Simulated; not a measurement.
**LiTaO3 (R3c): V_Ta, q = −1**

One charge state (−1) of a vacancy in LiTaO3 (R3c), run in a cell of 80 host atoms with 1 Ta taken out.

Method: plane-wave PAW DFT, PBEsol; relaxation and single points of a defect supercell at fixed charge in a uniform background.

### Step 1. The structure

The cell holds 79 atoms: 16 Li, 15 Ta and 48 O. Cell: a = 10.934 Å, b = 10.934 Å, c = 10.934 Å, α = 56.1°, β = 56.1°, γ = 56.1°. It derives from LiTaO3 (space group R3c). Nearest the centre at fractional (0.500, 0.500, 0.500): O55 at 1.92 Å, O67 at 1.92 Å, O36 at 1.92 Å, O29 at 2.06 Å, O48 at 2.06 Å, O14 at 2.06 Å, Li2 at 2.99 Å, Li30 at 3.05 Å. The cell carries charge −1.

Structure file:

```xyz
79
Lattice="5.1392 2.9671 9.1830 -5.1392 2.9671 9.1830 0.0000 -5.9342 9.1830" Properties=species:S:1:pos:R:3 pbc="T T T"
Li    0.0000    0.0000    3.8900
Li    0.0000    0.0000   10.7772
Ta    0.0000    0.0000    6.8761
O     0.6359    1.5305    7.8359
O    -0.9262    1.2690    5.5401
O     1.5621    0.1676    5.5401
O    -0.6359   -1.4367    5.5401
O    -1.6434   -0.2145    7.8359
O     1.0075   -1.3160    7.8359
Li    0.0000   -2.9671    8.4815
Li    0.0000   -2.9671   15.3687
Ta    0.0000   -2.9671   18.3549
Ta    0.0000   -2.9671   11.4676
O     0.6359   -1.4367   12.4274
O    -0.9262   -1.6981   10.1316
O     1.5621   -2.7995   10.1316
O    -0.6359   -4.4038   10.1316
O    -1.6434   -3.1816   12.4274
O     1.0075   -4.2831   12.4274
Li   -2.5696    1.4836    8.4815
Li   -2.5696    1.4836   15.3687
Ta   -2.5696    1.4836   18.3549
Ta   -2.5696    1.4836   11.4676
O    -1.9337    3.0140   12.4274
O    -3.4958    2.7526   10.1316
O    -1.0075    1.6512   10.1316
O    -3.2055    0.0469   10.1316
O    -4.2130    1.2690   12.4274
O    -1.5621    0.1676   12.4274
Li   -2.5696   -1.4836   13.0730
Li   -2.5696   -1.4836   19.9602
Ta   -2.5696   -1.4836   22.9464
Ta   -2.5696   -1.4836   16.0591
O    -1.9337    0.0469   17.0189
O    -3.4958   -0.2145   14.7231
O    -1.0075   -1.3160   14.7231
O    -3.2055   -2.9202   14.7231
O    -4.2130   -1.6981   17.0189
O    -1.5621   -2.7995   17.0189
Li    2.5696    1.4836    8.4815
Li    2.5696    1.4836   15.3687
Ta    2.5696    1.4836   18.3549
Ta    2.5696    1.4836   11.4676
O     3.2055    3.0140   12.4274
O     1.6434    2.7526   10.1316
O     4.1317    1.6512   10.1316
O     1.9337    0.0469   10.1316
O     0.9262    1.2690   12.4274
O     3.5771    0.1676   12.4274
Li    2.5696   -1.4836   13.0730
Li    2.5696   -1.4836   19.9602
Ta    2.5696   -1.4836   22.9464
Ta    2.5696   -1.4836   16.0591
O     3.2055    0.0469   17.0189
O     1.6434   -0.2145   14.7231
O     4.1317   -1.3160   14.7231
O     1.9337   -2.9202   14.7231
O     0.9262   -1.6981   17.0189
O     3.5771   -2.7995   17.0189
Li    0.0000    2.9671   13.0730
Li    0.0000    2.9671   19.9602
Ta    0.0000    2.9671   22.9464
Ta    0.0000    2.9671   16.0591
O     0.6359    4.4976   17.0189
O    -0.9262    4.2362   14.7231
O     1.5621    3.1347   14.7231
O    -0.6359    1.5305   14.7231
O    -1.6434    2.7526   17.0189
O     1.0075    1.6512   17.0189
Li    0.0000    0.0000   17.6645
Li    0.0000    0.0000   24.5517
Ta    0.0000    0.0000   27.5379
Ta    0.0000    0.0000   20.6506
O     0.6359    1.5305   21.6104
O    -0.9262    1.2690   19.3146
O     1.5621    0.1676   19.3146
O    -0.6359   -1.4367   19.3146
O    -1.6434   -0.2145   21.6104
O     1.0075   -1.3160   21.6104
```

The host's dielectric constants go in as inputs: (5.06, 5.06, 5.17) for the electrons alone, (42.66, 42.66, 37.55) with the ions, from a response run on this crystal (DFPT, PBEsol) at that run's own cell.

The cell's shortest repeat is 10.3 Å.

### Step 2. Relaxation, PBEsol

Each atom starts 0.05 Å or so off its site in a random direction: a symmetric start keeps its symmetry, and would miss off-centre moves and Jahn–Teller distortions. Forces are taken at one point at (¼, ¼, ¼). The cell holds 1 electron more than the neutral one, with a uniform background that keeps it neutral on the whole.

A first try with fixed occupations did not converge (80 cycles in all, 53 s). This run has a Fermi–Dirac width of 0.01 eV.

Input file qm1.relax_smeared/input.yaml:

```yaml
crystal:
  lattice:
    - [2.56960308, 1.48356101, 4.59149847]
    - [-2.56960308, 1.48356101, 4.59149847]
    - [0.0, -2.96712207, 4.59149845]
  atoms:
    - { symbol: Li, position: [0.28240328, 0.28240328, 0.28240328] }
    - { symbol: Li, position: [0.78240328, 0.78240328, 0.78240328] }
    - { symbol: Ta, position: [0.99919127, 0.99919127, 0.99919127] }
    - { symbol: Ta, position: [0.49919127, 0.49919127, 0.49919127] }
    - { symbol: O, position: [0.86454189, 0.61706691, 0.22499564] }
    - { symbol: O, position: [0.36454189, 0.72499564, 0.11706691] }
    - { symbol: O, position: [0.72499564, 0.11706691, 0.36454189] }
    - { symbol: O, position: [0.11706691, 0.36454189, 0.72499564] }
    - { symbol: O, position: [0.22499564, 0.86454189, 0.61706691] }
    - { symbol: O, position: [0.61706691, 0.22499564, 0.86454189] }
  supercell: [2, 2, 2]
  defects: [{ vacancy: 2 }]
total_charge: -1
basis:
  ecutwfc: 420
  xc_grid: 2
hamiltonian:
  xc: pbesol
kpoints:
  mp_grid: { grid: [1, 1, 1], shift: [0.25, 0.25, 0.25] }
scf:
  occupations: { method: fermi_dirac, width: 0.01 }
  max_iter: 80
output:
  forces: true
  charged_corrections:
    epsilon: [5.06, 5.06, 5.17]
    static_epsilon: [42.66, 42.66, 37.55]
relax:
  f_tol: 0.02
  max_steps: 80
  random_displacement: { amplitude: 0.05, seed: 4963 }
checkpoint:
  write: "../qm1.relax_smeared.run"
  compress: false
  write_wavefunctions: true
  write_every: 100000
```

Command:

```bash
> dft run input.yaml --threads 4 --pin off --max-ram 14131MiB --backend cpu --events-out ev --progress --plain --runs-dir out
```

Numbers of over 12 decimals in the logs are rounded to 6 here.

The program printed:

```text
[... repeated set-up lines and file paths are left out, and long positions are rounded to six places ...]
Engine: dft, aarch64-unknown-linux-gnu
Pseudopotentials: kind: paw
Pseudopotential: Li, paw, valence charge 3, recommended cutoff 420 eV (normal), Li.paw
Pseudopotential: Ta, paw, valence charge 13, recommended cutoff 420 eV (normal), Ta.paw
Pseudopotential: O, paw, valence charge 6, recommended cutoff 420 eV (normal), O.paw
Functional definition: PBEsol
  exchange = pbesol_x
  correlation = pbesol_c
Crystal: 79 atoms, lattice volume = 840.170 Å³
Basis set: ecut = 420 eV, 16399 PW (Γ), exchange–correlation on 150×150×150 points (8 copies of the dense FFT grid, shifted against one another)
Bands: 345, of which v1, the nominal top of the filled ones, is band 266 counted from 1 (265 counted from 0)
Symmetry: 1 space group operations
k-points: 1
Non-local potential: Li, projectors of the file, l = 0: 3, l = 1: 2, l = 2: 1
Non-local potential: Ta, projectors of the file, l = 0: 3, l = 1: 2, l = 2: 2, l = 3: 1
Non-local potential: O, projectors of the file, l = 0: 2, l = 1: 2, l = 2: 1
PAW form: soft (Blöchl's): semilocal exchange-correlation on the pseudo side does not see the compensation charge
PAW frozen core: Ta, regenerated for the run's functional, and the local potential with it (the file was generated under x = pbe(κ = 0.804, μ = 0.219515), c = pbe(β = 0.066725))
PAW frozen core: O, regenerated for the run's functional, and the local potential with it (the file was generated under x = pbe(κ = 0.804, μ = 0.219515), c = pbe(β = 0.066725))
PAW one-centre angular grid: Li, 110 points (default); XC on 64 Gauss nodes
PAW one-centre angular grid: Ta, 590 points (default); XC on 64 Gauss nodes
PAW one-centre angular grid: O, 110 points (default); XC on 64 Gauss nodes
Initial density: superposition of atomic densities (neutral atoms scaled as one to the charged cell's electrons: chi_scale 0, normalization atom), corrected by the library's trained network
Initial wavefunctions: pseudopotential atomic-orbital guess
Functional: x = pbesol(κ = 0.804, μ = 0.123457), c = pbesol(β = 0.046)
SCF iter   1: F=—  HF=-177334.689210 eV  |F-HF|=—  |Δ(HF+E_count)|=         —  Δρ=3.21e-2  dr2=9.88e0  ethr=1.77e-3  ⟨swp⟩=6.0  Hψ=1297  notcnv=0  defer=67
preconditioner: auto → LDOS  [insulator: Δε(μ)=0.093 eV  Ē_g=12.251 eV  σ=0.010 eV  W_gap=0.98  n_scr=222 (ndim 8)  ℏωp=25.0 eV  f_vac=0.021  D(μ)=3.91/eV (n_scr^D=14)  ε∞_Penn≈5.2  β→1.0]
SCF iter   2: F=—  HF=-177337.005401 eV  |F-HF|=—  |Δ(HF+E_count)|=    2.32e0  Δρ=5.33e-2  dr2=1.85e1  ethr=1.77e-3  ⟨swp⟩=2.0  Hψ=575  notcnv=0  defer=72
SCF iter   3: F=—  HF=-177334.655874 eV  |F-HF|=—  |Δ(HF+E_count)|=    2.35e0  Δρ=3.62e-2  dr2=1.05e1  ethr=1.77e-3  ⟨swp⟩=2.0  Hψ=422  notcnv=0  defer=72
SCF iter   4: F=—  HF=-177333.815639 eV  |F-HF|=—  |Δ(HF+E_count)|=   8.40e-1  Δρ=1.11e-2  dr2=8.37e-1  ethr=1.77e-3  ⟨swp⟩=1.0  Hψ=397  notcnv=0  defer=72
SCF iter   5: F=—  HF=-177333.850573 eV  |F-HF|=—  |Δ(HF+E_count)|=   3.49e-2  Δρ=1.76e-2  dr2=1.46e0  ethr=1.57e-4  ⟨swp⟩=2.0  Hψ=428  notcnv=0  defer=72
SCF iter   6: F=—  HF=-177333.801066 eV  |F-HF|=—  |Δ(HF+E_count)|=   4.95e-2  Δρ=1.13e-2  dr2=8.64e-1  ethr=1.57e-4  ⟨swp⟩=1.0  Hψ=273  notcnv=0  defer=72
SCF iter   7: F=—  HF=-177333.784317 eV  |F-HF|=—  |Δ(HF+E_count)|=   1.67e-2  Δρ=7.70e-3  dr2=5.83e-1  ethr=1.57e-4  ⟨swp⟩=1.0  Hψ=273  notcnv=0  defer=72
SCF iter   8: F=—  HF=-177333.795577 eV  |F-HF|=—  |Δ(HF+E_count)|=   1.13e-2  Δρ=1.37e-2  dr2=1.67e0  ethr=1.10e-4  ⟨swp⟩=1.0  Hψ=273  notcnv=0  defer=72  recentre
SCF iter   9: F=—  HF=-177333.778468 eV  |F-HF|=—  |Δ(HF+E_count)|=   1.71e-2  Δρ=6.43e-3  dr2=4.55e-1  ethr=1.10e-4  ⟨swp⟩=1.0  Hψ=273  notcnv=0  defer=72
SCF iter  10: F=—  HF=-177333.776513 eV  |F-HF|=—  |Δ(HF+E_count)|=   1.95e-3  Δρ=5.05e-3  dr2=2.99e-1  ethr=8.54e-5  ⟨swp⟩=1.0  Hψ=273  notcnv=0  defer=72
SCF iter  11: F=—  HF=-177333.774477 eV  |F-HF|=—  |Δ(HF+E_count)|=   2.04e-3  Δρ=4.65e-3  dr2=2.15e-1  ethr=5.62e-5  ⟨swp⟩=1.0  Hψ=273  notcnv=0  defer=72
SCF iter  12: F=—  HF=-177333.771109 eV  |F-HF|=—  |Δ(HF+E_count)|=   3.37e-3  Δρ=2.72e-3  dr2=1.04e-1  ethr=4.04e-5  ⟨swp⟩=1.0  Hψ=273  notcnv=0  defer=72
SCF iter  13: F=—  HF=-177333.769634 eV  |F-HF|=—  |Δ(HF+E_count)|=   1.48e-3  Δρ=2.40e-3  dr2=9.06e-2  ethr=1.95e-5  ⟨swp⟩=1.0  Hψ=273  notcnv=0  defer=72
SCF iter  14: F=—  HF=-177333.767991 eV  |F-HF|=—  |Δ(HF+E_count)|=   1.64e-3  Δρ=2.25e-3  dr2=7.19e-2  ethr=1.70e-5  ⟨swp⟩=1.0  Hψ=273  notcnv=0  defer=72
SCF iter  15: F=—  HF=-177333.766826 eV  |F-HF|=—  |Δ(HF+E_count)|=   1.16e-3  Δρ=2.05e-3  dr2=6.39e-2  ethr=1.35e-5  ⟨swp⟩=1.0  Hψ=273  notcnv=0  defer=72
SCF iter  16: F=—  HF=-177333.766002 eV  |F-HF|=—  |Δ(HF+E_count)|=   8.24e-4  Δρ=2.39e-3  dr2=6.77e-2  ethr=1.20e-5  ⟨swp⟩=1.0  Hψ=397  notcnv=0  defer=72
SCF iter  17: F=—  HF=-177333.765308 eV  |F-HF|=—  |Δ(HF+E_count)|=   6.94e-4  Δρ=1.72e-3  dr2=4.50e-2  ethr=1.20e-5  ⟨swp⟩=1.0  Hψ=273  notcnv=0  defer=72
SCF iter  18: F=—  HF=-177333.763996 eV  |F-HF|=—  |Δ(HF+E_count)|=   1.31e-3  Δρ=1.59e-3  dr2=3.76e-2  ethr=8.47e-6  ⟨swp⟩=1.0  Hψ=273  notcnv=0  defer=72
SCF iter  19: F=—  HF=-177333.763272 eV  |F-HF|=—  |Δ(HF+E_count)|=   7.23e-4  Δρ=1.32e-3  dr2=2.62e-2  ethr=7.07e-6  ⟨swp⟩=1.0  Hψ=273  notcnv=0  defer=72
SCF iter  20: F=—  HF=-177333.761908 eV  |F-HF|=—  |Δ(HF+E_count)|=   1.36e-3  Δρ=1.10e-3  dr2=1.59e-2  ethr=4.92e-6  ⟨swp⟩=2.0  Hψ=276  notcnv=0  defer=72
SCF iter  21: F=—  HF=-177333.760971 eV  |F-HF|=—  |Δ(HF+E_count)|=   9.37e-4  Δρ=8.28e-4  dr2=6.41e-3  ethr=2.99e-6  ⟨swp⟩=1.0  Hψ=273  notcnv=0  defer=72
SCF iter  22: F=—  HF=-177333.761175 eV  |F-HF|=—  |Δ(HF+E_count)|=   2.04e-4  Δρ=7.44e-4  dr2=5.16e-3  ethr=1.20e-6  ⟨swp⟩=1.0  Hψ=273  notcnv=0  defer=72
SCF iter  23: F=—  HF=-177333.761325 eV  |F-HF|=—  |Δ(HF+E_count)|=   1.50e-4  Δρ=6.25e-4  dr2=3.83e-3  ethr=9.70e-7  ⟨swp⟩=1.0  Hψ=273  notcnv=0  defer=72
SCF iter  24: F=—  HF=-177333.761459 eV  |F-HF|=—  |Δ(HF+E_count)|=   1.34e-4  Δρ=6.06e-4  dr2=3.68e-3  ethr=7.20e-7  ⟨swp⟩=1.0  Hψ=273  notcnv=0  defer=72
SCF iter  25: F=—  HF=-177333.761493 eV  |F-HF|=—  |Δ(HF+E_count)|=   3.35e-5  Δρ=5.49e-4  dr2=2.91e-3  ethr=6.91e-7  ⟨swp⟩=1.0  Hψ=273  notcnv=0  defer=72
SCF iter  26: F=—  HF=-177333.761370 eV  |F-HF|=—  |Δ(HF+E_count)|=   1.23e-4  Δρ=3.32e-4  dr2=1.14e-3  ethr=5.46e-7  ⟨swp⟩=1.0  Hψ=273  notcnv=0  defer=72
SCF iter  27: F=—  HF=-177333.761351 eV  |F-HF|=—  |Δ(HF+E_count)|=   1.83e-5  Δρ=2.82e-4  dr2=6.22e-4  ethr=2.14e-7  ⟨swp⟩=1.0  Hψ=273  notcnv=0  defer=72
[...]
relax step  18: F+E_penalty+E_count = -177338.51455651 eV  Δ(F+E_penalty+E_count) = -1.278e-2 eV  max|allowed force component| = 2.139e-1 eV/Å  Δτ_max = 0.0736 Å  (17 SCF iters, dr2 threshold 3.59e-5 eV, accepted)
relax step  19: F+E_penalty+E_count = -177338.52434286 eV  Δ(F+E_penalty+E_count) = -9.786e-3 eV  max|allowed force component| = 1.572e-1 eV/Å  Δτ_max = 0.0839 Å  (17 SCF iters, dr2 threshold 3.53e-5 eV, accepted)
relax step  20: F+E_penalty+E_count = -177338.52859654 eV  Δ(F+E_penalty+E_count) = -4.254e-3 eV  max|allowed force component| = 5.052e-2 eV/Å  Δτ_max = 0.0527 Å  (9 SCF iters, dr2 threshold 1.34e-5 eV, accepted)
relax step  21: F+E_penalty+E_count = -177338.52959382 eV  Δ(F+E_penalty+E_count) = -9.973e-4 eV  max|allowed force component| = 4.048e-2 eV/Å  Δτ_max = 0.0203 Å  (13 SCF iters, accepted)
relax step  22: F+E_penalty+E_count = -177338.52781810 eV  Δ(F+E_penalty+E_count) = +1.776e-3 eV  max|allowed force component| = 5.685e-2 eV/Å  Δτ_max = 0.0243 Å  (14 SCF iters, rejected (line search))
relax step  23: F+E_penalty+E_count = -177338.53046650 eV  Δ(F+E_penalty+E_count) = -8.727e-4 eV  max|allowed force component| = 2.510e-2 eV/Å  Δτ_max = 0.0074 Å  (14 SCF iters, accepted)
relax step  24: F+E_penalty+E_count = -177338.52922431 eV  Δ(F+E_penalty+E_count) = +1.242e-3 eV  max|allowed force component| = 5.611e-2 eV/Å  Δτ_max = 0.0190 Å  (15 SCF iters, rejected (line search))
SCF iter   1: F=—  HF=-177338.536294 eV  |F-HF|=—  |Δ(HF+E_count)|=         —  Δρ=4.71e-3  dr2=2.64e-1  ethr=8.02e-4  ⟨swp⟩=3.0  Hψ=561  notcnv=0  defer=29
SCF iter   2: F=—  HF=-177338.535363 eV  |F-HF|=—  |Δ(HF+E_count)|=   9.32e-4  Δρ=4.71e-3  dr2=1.44e-1  ethr=4.97e-5  ⟨swp⟩=2.0  Hψ=398  notcnv=0  defer=74
SCF iter   3: F=—  HF=-177338.531199 eV  |F-HF|=—  |Δ(HF+E_count)|=   4.16e-3  Δρ=1.77e-3  dr2=1.61e-2  ethr=2.71e-5  ⟨swp⟩=1.0  Hψ=271  notcnv=0  defer=74
SCF iter   4: F=—  HF=-177338.530919 eV  |F-HF|=—  |Δ(HF+E_count)|=   2.80e-4  Δρ=7.42e-4  dr2=6.34e-3  ethr=3.02e-6  ⟨swp⟩=2.0  Hψ=420  notcnv=0  defer=74
SCF iter   5: F=—  HF=-177338.530786 eV  |F-HF|=—  |Δ(HF+E_count)|=   1.33e-4  Δρ=2.35e-4  dr2=7.32e-4  ethr=1.19e-6  ⟨swp⟩=1.0  Hψ=271  notcnv=0  defer=74
SCF iter   6: F=—  HF=-177338.530747 eV  |F-HF|=—  |Δ(HF+E_count)|=   3.91e-5  Δρ=1.43e-4  dr2=2.84e-4  ethr=1.38e-7  ⟨swp⟩=2.0  Hψ=272  notcnv=0  defer=74
SCF iter   7: F=—  HF=-177338.530745 eV  |F-HF|=—  |Δ(HF+E_count)|=   1.34e-6  Δρ=6.84e-5  dr2=5.10e-5  ethr=5.34e-8  ⟨swp⟩=2.0  Hψ=413  notcnv=0  defer=74
SCF iter   8: F=—  HF=-177338.530795 eV  |F-HF|=—  |Δ(HF+E_count)|=   4.94e-5  Δρ=3.86e-5  dr2=1.99e-5  ethr=9.59e-9  ⟨swp⟩=2.0  Hψ=387  notcnv=0  defer=74
SCF iter   9: F=—  HF=-177338.530793 eV  |F-HF|=—  |Δ(HF+E_count)|=   1.67e-6  Δρ=2.43e-5  dr2=5.72e-6  ethr=3.73e-9  ⟨swp⟩=2.0  Hψ=413  notcnv=0  defer=74
SCF iter  10: F=—  HF=-177338.530792 eV  |F-HF|=—  |Δ(HF+E_count)|=   5.06e-7  Δρ=1.18e-5  dr2=1.57e-6  ethr=1.08e-9  ⟨swp⟩=3.0  Hψ=417  notcnv=0  defer=74
SCF iter  11: F=—  HF=-177338.530792 eV  |F-HF|=—  |Δ(HF+E_count)|=   1.64e-7  Δρ=6.34e-6  dr2=4.54e-7  ethr=2.94e-10  ⟨swp⟩=2.0  Hψ=413  notcnv=0  defer=74
SCF iter  12: F=—  HF=-177338.530792 eV  |F-HF|=—  |Δ(HF+E_count)|=   4.95e-8  Δρ=4.33e-6  dr2=1.89e-7  ethr=8.54e-11  ⟨swp⟩=2.0  Hψ=413  notcnv=0  defer=74
SCF iter  13: F=-177338.530792 eV  HF=-177338.530792 eV  |F-HF|=6.23e-8  |Δ(HF+E_count)|=   2.47e-8  Δρ=2.85e-6  dr2=7.55e-8  ethr=1.88e-11  ⟨swp⟩=4.0  Hψ=875  notcnv=0
SCF 25 converged in 13 iterations: F = -177338.530792 eV  dr2 = 7.55e-8
relax step  25: F+E_penalty+E_count = -177338.53079215 eV  Δ(F+E_penalty+E_count) = -3.256e-4 eV  max|allowed force component| = 1.802e-2 eV/Å  Δτ_max = 0.0067 Å  (13 SCF iters, accepted)
NSCF: frozen V_eff on 1 k-points
the band table was solved once a step of the walk had ended and its energy, with any forces and stress, was formed, with the checks that follow a solve (1375 applications of the Hamiltonian). They found nothing against the state; [...]
SCF converged after 13 iterations
Free energy (F): -177338.530792 eV
Harris-Foulkes:  -177338.530792 eV  (|F-HF|=6.23e-8)
Internal energy: -177338.525505 eV  (E = F + TS)
E sigma→0 (E₀):  -177338.528149 eV
Entropy (-TS):   -0.005287 eV (-0.067 meV/atom)
Fermi energy:    7.281108 eV
--- Per-component energies (eV) ---
  E_band       = -4742.374836
  E_kinetic    = 14231.123362
  E_local      = -32782.517616  (includes V_loc(G=0)·N_el)
  E_nonlocal   = 2056.551232
  E_hartree    = 11580.443060
  E_xc         = -6924.449637
  E_vxc        = -7767.671870  (∫ρ·V_xc dr)
  E_paw        = -131725.673898  (= ΣΔE_a)
  E_vpaw       = -3640.866621  (= ΣTr[D̂ρ^β])
  E_aug_tail   = 0.120610  (compensation charges beyond the density's cutoff)
  E_ewald      = -33779.021135
  E_core_change = 4.898517  (= ΣΔE_core)
  E_smearing   = -0.005287  (= −TS)
  E_closure    = -0.000000  (closes the sum)
  E_deformation_potential = -17.576737  (in the stress; not in F)
  Σ components = -177338.530792   (vs F -177338.530792, Δ=0.00e0)
--- Forces (eV/Å), atoms counted from 1 ---
  atom   1  Li    -0.00117899     0.00010727     0.00171219
  atom   2  Li     0.00120003    -0.00037737     0.00018496
  [... 11 atoms left out ...]
  atom  14  O     -0.00009266    -0.00052898     0.00203690
  [... 14 atoms left out ...]
  atom  29  O      0.00305982    -0.00083627    -0.00053509
  atom  30  Li    -0.00134687     0.00063727     0.00052448
  [... 5 atoms left out ...]
  atom  36  O     -0.01290962     0.00172872     0.00658724
  [... 11 atoms left out ...]
  atom  48  O     -0.00315360     0.00169179     0.00080324
  [... 1 atom left out ...]
  atom  50  Li    -0.00051911     0.00124187     0.00017726
  [... 4 atoms left out ...]
  atom  55  O      0.00290633     0.00436902    -0.00575258
  [... 4 atoms left out ...]
  atom  60  Li     0.00055042    -0.00120357     0.00320400
  [... 6 atoms left out ...]
  atom  67  O     -0.00091265    -0.00194545    -0.00426026
  [... 12 atoms left out ...]
  max |Σ_I F_I| component: 3.12e-4 eV/Å
--- Charged-cell corrections in eV (Makov–Payne, q = -1.000 e, ε = [42.660, 42.660, 37.550]) ---
  F (periodic)     = -177338.530792  (uncorrected; the corrections below are reported, never added to it)
  E_corr1          = +0.053693  (monopole, q²α_M/2ε̄L, of the cell on which ε is isotropic)
  F Makov-Payne    = -177338.477099  (F + E_corr1; no measured alignment; for a localised charge, not one spread in a band: unchecked)
  no potential alignment in this run, which stands beside a crystal: run the host's input off dft write-host-input, and read the two finished runs by dft place-levels (neither reads a slab, a wire or a sheet, whose cell leaves a vacuum)
--- Band table (eV) ---
  k-point 0: bands = ["-59.8398", "-59.8370", "-59.8357", "-59.8326", [... 337 left out ...] "17.4718", "17.5248", "17.5548", "17.6084"]
--- Relaxed structure (25 steps of the walk, 22 accepted, 0 SCFs on fresh bases) ---
  F+E_penalty+E_count = -177338.53079215 eV   max|allowed force component| = 1.802e-2 eV/Å
  atoms:
    - { symbol: Li, position: [0.128466, 0.146350, 0.148881] }
    - { symbol: Li, position: [0.417730, 0.417899, 0.415926] }
    [... 11 atoms left out ...]
    - { symbol: O, position: [0.434501, 0.283990, 0.623333] }
    [... 14 atoms left out ...]
    - { symbol: O, position: [0.292323, 0.623942, 0.429876] }
    - { symbol: Li, position: [0.182340, 0.618736, 0.635869] }
    [... 5 atoms left out ...]
    - { symbol: O, position: [0.346664, 0.558291, 0.703553] }
    [... 11 atoms left out ...]
    - { symbol: O, position: [0.620359, 0.433594, 0.288180] }
    [... 1 atom left out ...]
    - { symbol: Li, position: [0.638114, 0.168636, 0.623543] }
    [... 4 atoms left out ...]
    - { symbol: O, position: [0.708872, 0.326567, 0.566502] }
    [... 4 atoms left out ...]
    - { symbol: Li, position: [0.621811, 0.633090, 0.143714] }
    [... 6 atoms left out ...]
    - { symbol: O, position: [0.571146, 0.755138, 0.259429] }
    [... 12 atoms left out ...]
```

The job ended after 7.4 min (4 threads of Arm Neoverse V2, shared host; peak memory 1.9 GiB; 28 min of CPU time).

The steps of the relaxation (22 of 25):

| step | energy less that of the first step (eV) | largest force component (eV/Å) |
| --- | --- | --- |
| 1 | 0.0000 | 3.4381 |
| 2 | -2.3422 | 1.1236 |
| 3 | -3.0769 | 0.5413 |
| 4 | -3.2958 | 0.3547 |
| 6 | -3.4065 | 0.2962 |
| 7 | -3.4265 | 0.1502 |
| 8 | -3.4429 | 0.1737 |
| 9 | -3.4848 | 0.4724 |
| 10 | -3.5266 | 1.3931 |
| 11 | -4.0276 | 1.4629 |
| 12 | -2.8807 | 13.1728 |
| 14 | -4.6236 | 0.3524 |
| 15 | -4.6920 | 0.2289 |
| 16 | -4.7209 | 0.1779 |
| 17 | -4.7404 | 0.2436 |
| 18 | -4.7532 | 0.2139 |
| 19 | -4.7630 | 0.1572 |
| 20 | -4.7672 | 0.0505 |
| 22 | -4.7665 | 0.0569 |
| 23 | -4.7691 | 0.0251 |
| 24 | -4.7679 | 0.0561 |
| 25 | -4.7694 | 0.0180 |

Relaxation steps 12, 22, 24 were tried and not accepted.

The atoms that moved most (Å, from the sites as typed, ahead of the random displacement, the mean shift of all atoms taken out):

| atom | dx | dy | dz | length |
| --- | --- | --- | --- | --- |
| O67 | -0.308 | 0.862 | -0.159 | 0.929 |
| Li2 | 0.001 | 0.008 | 0.718 | 0.718 |
| O65 | -0.108 | -0.389 | -0.090 | 0.413 |
| Li30 | 0.329 | 0.084 | 0.125 | 0.361 |
| O55 | 0.323 | -0.078 | -0.010 | 0.333 |
| Ta32 | -0.227 | -0.008 | -0.170 | 0.283 |
| Li60 | -0.056 | -0.100 | -0.227 | 0.254 |
| Li71 | 0.094 | 0.144 | 0.174 | 0.245 |

The largest force component ends at 0.0180 eV/Å, within the tolerance of 0.02 eV/Å. The energy fell by 4.77 eV, counted from the randomly displaced start.

The atoms nearest to the centre after the run:

| atom | distance (Å) |
| --- | --- |
| O36 | 2.102 |
| O55 | 2.200 |
| O29 | 2.213 |
| O48 | 2.236 |
| O14 | 2.265 |
| Li2 | 2.270 |
| O67 | 2.696 |
| Li30 | 2.702 |

Among the atoms that came to bonding distance: O67–O65 1.46 Å (from 2.72).

[end of part 1 of 2]

[Logs are printed without paths, hosts, clocks, repeated set-up lines and the standing remarks that a program may print on its own settings, such as how far it seeks lower states.]

[Hosts, paths, dates, database ids (printed as entryN), source tags and the programs' standing remarks are cut or masked in the printed files.]

[A defect's name tells the site on which it was built; relaxed atoms can leave that site.]

[For some hosts the program warned that the k-mesh of the response run may be too coarse for force constants and the static dielectric constant; such warnings are not shown here.]
